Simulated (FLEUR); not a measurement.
# CaRhO3: which magnetic order is lowest

A self-consistent run ends on one state, which hangs on the start. Several orders of CaRhO3 are started in FLEUR and their energies compared.

Calculated with FLEUR MaX-R8.1; PBE with U = 2 eV on Rh d; all-electron FLAPW, Dirac cores, scalar-relativistic bands.

Most raw output is cut from this account.

### Step 1. The structure

Symmetry: Cmcm, No. 63, orthorhombic system. Conventional cell: a = 3.113 Å, b = 9.802 Å, c = 7.298 Å, α = 90.00°, β = 90.00°, γ = 90.00°. Nearest to Ca lie 8 O at 2.31 to 2.51 Å. Rh has 6 O at 1.97 to 2.03 Å nearest. O has 2 Rh at 1.97 Å and 2 Ca at 2.31 Å nearest. Nearest to O lie 2 Rh at 2.03 Å and 3 Ca at 2.44 to 2.51 Å. Farther neighbours and most contacts between anions are not listed.

Structure file:

```cif
data_structure
_symmetry_space_group_name_H-M 'P 1'
_symmetry_Int_Tables_number 1
_cell_length_a 5.1422
_cell_length_b 5.1422
_cell_length_c 7.2976
_cell_angle_alpha 90.000
_cell_angle_beta 90.000
_cell_angle_gamma 144.760
_cell_volume 111.34
loop_
_atom_site_label
_atom_site_type_symbol
_atom_site_fract_x
_atom_site_fract_y
_atom_site_fract_z
_atom_site_occupancy
Ca1 Ca 0.74984 0.25016 0.25000 1
Ca2 Ca 0.25016 0.74984 0.75000 1
Rh3 Rh 0.00000 0.00000 0.50000 1
Rh4 Rh 0.00000 0.00000 0.00000 1
O5 O 0.07551 0.92449 0.25000 1
O6 O 0.92449 0.07551 0.75000 1
O7 O 0.37341 0.62659 0.44780 1
O8 O 0.62659 0.37341 0.55220 1
O9 O 0.37341 0.62659 0.05220 1
O10 O 0.62659 0.37341 0.94780 1
```

The cell comes from a database of computed structures and need not be the stable phase.

### Step 2. Start 1: ferro ++

The parallel start comes first: it shows whether parallel moments hold. The U counters the self-interaction that shrinks the moments of a localised shell.

inpgen writes inp.xml from crystal.txt; cutoffs, mixing, functional, smearing and local orbitals are then set in the file. The k list default-1 (kpts.xml, not shown) is a Γ-centred 8×8×4 mesh; where the ranks do not divide the number of points, some are split in two of half the weight.

inp.xml reads:

```
<?xml version="1.0" encoding="UTF-8" standalone="no"?>
<fleurInput fleurInputVersion="0.39">
   <comment>
      CaRhO3
   </comment>
   <calculationSetup>
      <cutoffs Kmax="4.4" Gmax="13.2" GmaxXC="13.2" numbands="0"/>
      <scfLoop itmax="120" minDistance="0.0001" maxIterBroyd="15" imix="Anderson" alpha="0.05" precondParam="0.0" spinf="2.0" sdNocoIR="T"/>
      <coreElectrons ctail="T" frcor="F" kcrel="0" coretail_lmax="0"/>
      <xcFunctional name="pbe" relativisticCorrections="F"/>
      <magnetism jspins="2"/>
      <soc l_soc="F" theta="0.0" phi="0.0" spav="F"/>
      <expertModes spex="0" secvar="F"/>
      <geometryOptimization l_f="F" forcealpha="1.0" forcemix="BFGS" epsdisp="0.00001" epsforce="0.00001"/>
      <ldaU l_linMix="F" mixParam="0.05" spinf="1.0"/>
   </calculationSetup>
   <cell>
      <bzIntegration valenceElectrons="86.0" mode="hist" fermiSmearingEnergy="0.00183747">
         <kPointListSelection listName="default-1"/>
         <xi:include xmlns:xi="http://www.w3.org/2001/XInclude" href="kpts.xml"> </xi:include>
      </bzIntegration>
      <xi:include xmlns:xi="http://www.w3.org/2001/XInclude" href="sym.xml"> </xi:include>
      <bulkLattice scale="1.0">
         <bravaisMatrix>
            <row-1>    2.9414927139863130    -9.2614739162142943     0.0000000000000000</row-1>
            <row-2>    2.9414927139863130     9.2614739162142943     0.0000000000000000</row-2>
            <row-3>    0.0000000000000000     0.0000000000000000    13.7904390620822781</row-3>
         </bravaisMatrix>
      </bulkLattice>
   </cell>
   <atomSpecies>
      <species name="Calcium (Ca)" element="Ca" atomicNumber="20">
         <mtSphere radius="2.8" gridPoints="925" logIncrement="0.013"/>
         <atomicCutoffs lmax="10" lnonsphr="8"/>
         <electronConfig flipSpins="F">
            <coreConfig>(1s1/2) (2s1/2) (2p1/2) (2p3/2)</coreConfig>
            <valenceConfig>(3s1/2) (3p1/2) (3p3/2) (4s1/2)</valenceConfig>
         </electronConfig>
         <energyParameters s="4" p="4" d="3" f="4"/>
         <lo type="SCLO" l="0" n="3" eDeriv="0"/>
         <lo type="SCLO" l="1" n="3" eDeriv="0"/>
      </species>
      <species name="Rhodium (R1.002" element="Rh" atomicNumber="45">
         <mtSphere radius="2.32" gridPoints="767" logIncrement="0.017"/>
         <atomicCutoffs lmax="8" lnonsphr="6"/>
         <electronConfig flipSpins="F">
            <coreConfig>(1s1/2) (2s1/2) (2p1/2) (2p3/2) (3s1/2) (3p1/2) (3p3/2) (4s1/2) (3d3/2) (3d5/2)</coreConfig>
            <valenceConfig>(4p1/2) (4p3/2) (5s1/2) (4d3/2) (4d5/2)</valenceConfig>
            <stateOccupation state="(5s1/2)" spinUp="0.5" spinDown="0.5"/>
            <stateOccupation state="(4d3/2)" spinUp="1.6" spinDown="1.6"/>
            <stateOccupation state="(4d5/2)" spinUp="2.901" spinDown="1.899"/>
         </electronConfig>
         <energyParameters s="5" p="5" d="4" f="4"/>
         <ldaU l="2" U="2.0" J="0.0" l_amf="F"/>
         <lo type="SCLO" l="1" n="4" eDeriv="0"/>
      </species>
      <species name="Oxygen (O)" element="O" atomicNumber="8">
         <mtSphere radius="1.31" gridPoints="433" logIncrement="0.024"/>
         <atomicCutoffs lmax="6" lnonsphr="4"/>
         <electronConfig flipSpins="F">
            <coreConfig>(1s1/2)</coreConfig>
            <valenceConfig>(2s1/2) (2p1/2) (2p3/2)</valenceConfig>
            <stateOccupation state="(2p1/2)" spinUp="0.666667" spinDown="0.666667"/>
            <stateOccupation state="(2p3/2)" spinUp="1.333333" spinDown="1.333333"/>
         </electronConfig>
         <energyParameters s="2" p="2" d="3" f="4"/>
      </species>
   </atomSpecies>
   <atomGroups>
      <atomGroup species="Calcium (Ca)">
         <relPos label="                   1">-.2501629700 .2501629700 1.000/4.000</relPos>
         <relPos label="                   2">.2501629700 -.2501629700 -1.000/4.000</relPos>
         <force calculate="T" relaxXYZ="TTT"/>
      </atomGroup>
      <atomGroup species="Rhodium (R1.002">
         <relPos label="                   3">.0000000000 .0000000000 1.000/2.000</relPos>
         <relPos label="                   4">.0000000000 .0000000000 .0000000000</relPos>
         <force calculate="T" relaxXYZ="TTT"/>
      </atomGroup>
      <atomGroup species="Oxygen (O)">
         <relPos label="                   5">.0755089500 -.0755089500 1.000/4.000</relPos>
         <relPos label="                   6">-.0755089500 .0755089500 -1.000/4.000</relPos>
         <force calculate="T" relaxXYZ="TTT"/>
      </atomGroup>
      <atomGroup species="Oxygen (O)">
         <relPos label="                   7">.3734113300 -.3734113300 .4478044100</relPos>
         <relPos label="                   8">-.3734113300 .3734113300 -.4478044100</relPos>
         <relPos label="                   9">.3734113300 -.3734113300 .0521955900</relPos>
         <relPos label="                  10">-.3734113300 .3734113300 -.0521955900</relPos>
         <force calculate="T" relaxXYZ="TTT"/>
      </atomGroup>
   </atomGroups>
   <output dos="F" band="F" slice="F">
      <bandDOS minEnergy="-.5*Htr" maxEnergy="0.5*Htr" sigma="0.015" storeEVData="T"/>
      <plotting iplot="0" polar="F">
         <plot TwoD="T" vec1="  1.0  0.0  0.0" vec2="  0.0  1.0  0.0" vec3="  0.0  0.0  1.0" zero="  0.0  0.0  0.0" file="plot"/>
      </plotting>
      <moessbauerParams electricFieldGradient="F" isomerShift="F" coreHyperfine="F" valenceHyperfine="F"/>
   </output>
</fleurInput>
```

crystal.txt reads:

```
CaRhO3
&input film=F cartesian=F /
1.55657091030  -4.90096093590  0.00000000000
1.55657091030  4.90096093590  0.00000000000
0.00000000000  0.00000000000  7.29758608010
1.8897261246
1.0 1.0 1.0

10
20 0.74983703000  0.25016297000  0.25000000000
20 0.25016297000  0.74983703000  0.75000000000
45 0.00000000000  0.00000000000  0.50000000000 : 1.002
45 0.00000000000  0.00000000000  0.00000000000 : 1.002
8 0.07550895000  0.92449105000  0.25000000000
8 0.92449105000  0.07550895000  0.75000000000
8 0.37341133000  0.62658867000  0.44780441000
8 0.62658867000  0.37341133000  0.55219559000
8 0.37341133000  0.62658867000  0.05219559000
8 0.62658867000  0.37341133000  0.94780441000

&kpt div1=8 div2=8 div3=4 gamma=T /
```

On the command line:

```console
$ OMP_NUM_THREADS=1 inpgen -f crystal.txt > inpgen.log  # inp.xml is then edited as shown
$ OMP_NUM_THREADS=1 mpirun -n 4 fleur_MPI > fleur.log
```

Run time: 7.1 min. Hardware: 4 MPI ranks of Intel Xeon 6975P-C (Granite Rapids), shared host; peak memory 0.7 GiB.

Spin moment in the muffin-tin sphere by atom:

```
atom  spin moment in the muffin-tin sphere (μB)
 Ca1                                      0.019
 Ca2                                      0.019
 Rh3                                      0.572
 Rh4                                      0.572
  O5                                      0.136
  O6                                      0.136
  O7                                      0.083
  O8                                      0.083
  O9                                      0.083
 O10                                      0.083
```

Read from the output:

| Property | Result |
| --- | --- |
| free energy | -309742.2277 eV |
| program's band gap on this mesh (in a metal only a level spacing) | 8.44e-5 eV |
| magnetization | 2.000 μB |
| final state | ferromagnetic |

After 30 cycles the largest moment stands at 0.572 μB.

### Step 3. Start 2: antiferro +-

Another pattern of signs weighs the neighbour shells otherwise.

Edit inp.xml of step 2 so:

```diff
@@ -56,2 +56,16 @@
       </species>
+      <species name="Rhodium (R-1.002" element="Rh" atomicNumber="45">
+         <mtSphere radius="2.32" gridPoints="767" logIncrement="0.017"/>
+         <atomicCutoffs lmax="8" lnonsphr="6"/>
+         <electronConfig flipSpins="F">
+            <coreConfig>(1s1/2) (2s1/2) (2p1/2) (2p3/2) (3s1/2) (3p1/2) (3p3/2) (4s1/2) (3d3/2) (3d5/2)</coreConfig>
+            <valenceConfig>(4p1/2) (4p3/2) (5s1/2) (4d3/2) (4d5/2)</valenceConfig>
+            <stateOccupation state="(5s1/2)" spinUp="0.5" spinDown="0.5"/>
+            <stateOccupation state="(4d3/2)" spinUp="1.6" spinDown="1.6"/>
+            <stateOccupation state="(4d5/2)" spinUp="1.899" spinDown="2.901"/>
+         </electronConfig>
+         <energyParameters s="5" p="5" d="4" f="4"/>
+         <ldaU l="2" U="2.0" J="0.0" l_amf="F"/>
+         <lo type="SCLO" l="1" n="4" eDeriv="0"/>
+      </species>
       <species name="Oxygen (O)" element="O" atomicNumber="8">
@@ -76,2 +90,5 @@
          <relPos label="                   3">.0000000000 .0000000000 1.000/2.000</relPos>
+         <force calculate="T" relaxXYZ="TTT"/>
+      </atomGroup>
+      <atomGroup species="Rhodium (R-1.002">
          <relPos label="                   4">.0000000000 .0000000000 .0000000000</relPos>
@@ -87,2 +104,5 @@
          <relPos label="                   8">-.3734113300 .3734113300 -.4478044100</relPos>
+         <force calculate="T" relaxXYZ="TTT"/>
+      </atomGroup>
+      <atomGroup species="Oxygen (O)">
          <relPos label="                   9">.3734113300 -.3734113300 .0521955900</relPos>
```

Edit crystal.txt of step 2 so:

```diff
@@ -12,3 +12,3 @@
 45 0.00000000000  0.00000000000  0.50000000000 : 1.002
-45 0.00000000000  0.00000000000  0.00000000000 : 1.002
+45 0.00000000000  0.00000000000  0.00000000000 : -1.002
 8 0.07550895000  0.92449105000  0.25000000000
```

It took 9.2 min on 4 MPI ranks; peak memory 0.94 GiB.

Spin moment in the muffin-tin sphere by atom:

```
atom  spin moment in the muffin-tin sphere (μB)
 Ca1                                      0.000
 Ca2                                      0.000
 Rh3                                      0.546
 Rh4                                     -0.546
  O5                                      0.000
  O6                                      0.000
  O7                                      0.057
  O8                                      0.057
  O9                                     -0.057
 O10                                     -0.057
```

Numbers from this step:

- free energy: -309742.1657 eV
- program's band gap on this mesh (in a metal only a level spacing): 8.52e-7 eV
- magnetization: 0 μB
- final state: antiferromagnetic

It lies 31.0 meV a seeded atom over the first start, and its largest moment is 0.546 μB against 0.572 μB.

### Step 4. Run 3 (no spin polarisation)

A spinless run shows what the cell costs with no moments; under a U that can hold a penalty on part-filled orbitals beside the lost exchange.

Edit inp.xml of step 3 so:

```diff
@@ -10,3 +10,3 @@
       <xcFunctional name="pbe" relativisticCorrections="F"/>
-      <magnetism jspins="2"/>
+      <magnetism jspins="1"/>
       <soc l_soc="F" theta="0.0" phi="0.0" spav="F"/>
@@ -42,3 +42,3 @@
       </species>
-      <species name="Rhodium (R1.002" element="Rh" atomicNumber="45">
+      <species name="Rhodium (Rh)" element="Rh" atomicNumber="45">
          <mtSphere radius="2.32" gridPoints="767" logIncrement="0.017"/>
@@ -48,19 +48,5 @@
             <valenceConfig>(4p1/2) (4p3/2) (5s1/2) (4d3/2) (4d5/2)</valenceConfig>
-            <stateOccupation state="(5s1/2)" spinUp="0.5" spinDown="0.5"/>
-            <stateOccupation state="(4d3/2)" spinUp="1.6" spinDown="1.6"/>
-            <stateOccupation state="(4d5/2)" spinUp="2.901" spinDown="1.899"/>
-         </electronConfig>
-         <energyParameters s="5" p="5" d="4" f="4"/>
-         <ldaU l="2" U="2.0" J="0.0" l_amf="F"/>
-         <lo type="SCLO" l="1" n="4" eDeriv="0"/>
-      </species>
-      <species name="Rhodium (R-1.002" element="Rh" atomicNumber="45">
-         <mtSphere radius="2.32" gridPoints="767" logIncrement="0.017"/>
-         <atomicCutoffs lmax="8" lnonsphr="6"/>
-         <electronConfig flipSpins="F">
-            <coreConfig>(1s1/2) (2s1/2) (2p1/2) (2p3/2) (3s1/2) (3p1/2) (3p3/2) (4s1/2) (3d3/2) (3d5/2)</coreConfig>
-            <valenceConfig>(4p1/2) (4p3/2) (5s1/2) (4d3/2) (4d5/2)</valenceConfig>
-            <stateOccupation state="(5s1/2)" spinUp="0.5" spinDown="0.5"/>
-            <stateOccupation state="(4d3/2)" spinUp="1.6" spinDown="1.6"/>
-            <stateOccupation state="(4d5/2)" spinUp="1.899" spinDown="2.901"/>
+            <stateOccupation state="(5s1/2)" spinUp="0.500000" spinDown="0.500000"/>
+            <stateOccupation state="(4d3/2)" spinUp="1.600000" spinDown="1.600000"/>
+            <stateOccupation state="(4d5/2)" spinUp="2.400000" spinDown="2.400000"/>
          </electronConfig>
@@ -88,7 +74,4 @@
       </atomGroup>
-      <atomGroup species="Rhodium (R1.002">
+      <atomGroup species="Rhodium (Rh)">
          <relPos label="                   3">.0000000000 .0000000000 1.000/2.000</relPos>
-         <force calculate="T" relaxXYZ="TTT"/>
-      </atomGroup>
-      <atomGroup species="Rhodium (R-1.002">
          <relPos label="                   4">.0000000000 .0000000000 .0000000000</relPos>
@@ -104,5 +87,2 @@
          <relPos label="                   8">-.3734113300 .3734113300 -.4478044100</relPos>
-         <force calculate="T" relaxXYZ="TTT"/>
-      </atomGroup>
-      <atomGroup species="Oxygen (O)">
          <relPos label="                   9">.3734113300 -.3734113300 .0521955900</relPos>
```

Edit crystal.txt of step 3 so:

```diff
@@ -11,4 +11,4 @@
 20 0.25016297000  0.74983703000  0.75000000000
-45 0.00000000000  0.00000000000  0.50000000000 : 1.002
-45 0.00000000000  0.00000000000  0.00000000000 : -1.002
+45 0.00000000000  0.00000000000  0.50000000000
+45 0.00000000000  0.00000000000  0.00000000000
 8 0.07550895000  0.92449105000  0.25000000000
```

Wall time 2.8 min (4 MPI ranks); peak memory 0.54 GiB; 11 min of CPU time.

Numbers from this step:

- free energy: -309742.0320 eV
- program's band gap on this mesh (in a metal only a level spacing): 1.86e-5 eV
- final state: non-magnetic (no spin polarisation)

It lies 97.8 meV a seeded atom over the first start.

### Step 5. Ranking

Free energies are divided by the number of seeded atoms.

Orders:

```
               start        final state  typed order kept  energy over the lowest (meV a seeded atom)  largest sphere moment (μB)  net moment (μB a primitive cell)  mesh matched  CPU time (s)
            ferro ++      ferromagnetic               yes                                           0                      0.5718                                 2           yes          1701
        antiferro +-  antiferromagnetic               yes                                       31.01                      0.5457                                 0           yes          2211
no spin polarisation       non-magnetic                 -                                       97.83                           0                                 0           yes         682.8
```

### Step 6. What came out

- lowest state found: ferromagnetic (typed ferro ++)
- largest site spin moment: 0.572 μB
- next finished state: antiferromagnetic, 31.0 meV a seeded atom higher
- spinless run over the lowest (under a U no clean measure of the moments): 97.8 meV a seeded atom

**Reading.** The lowest state found is ferromagnetic, reached from the start ferro ++, with moments up to 0.572 μB. The next finished state costs 31 meV a seeded atom. Under a U a spinless run can be left with part-filled orbitals, which the U penalises, or fall into a low-spin state, so its energy is no clean measure of what the moments gain. Only 3 starts were tried; other patterns of signs, canted and longer-period orders were not.

[Logs and program files are shortened in this print: banners, set-up blocks, solver, clock and traceback lines can be left out without a mark of their own.]

[Logs are printed without paths, hosts, clocks, repeated set-up lines and the standing remarks that a program may print on its own settings, such as how far it seeks lower states.]

[Hosts, paths, dates, database ids (printed as entryN), source tags and the programs' standing remarks are cut or masked in the printed files.]

[Where a cell is said to come from a database of computed structures, the database is the Materials Project.]
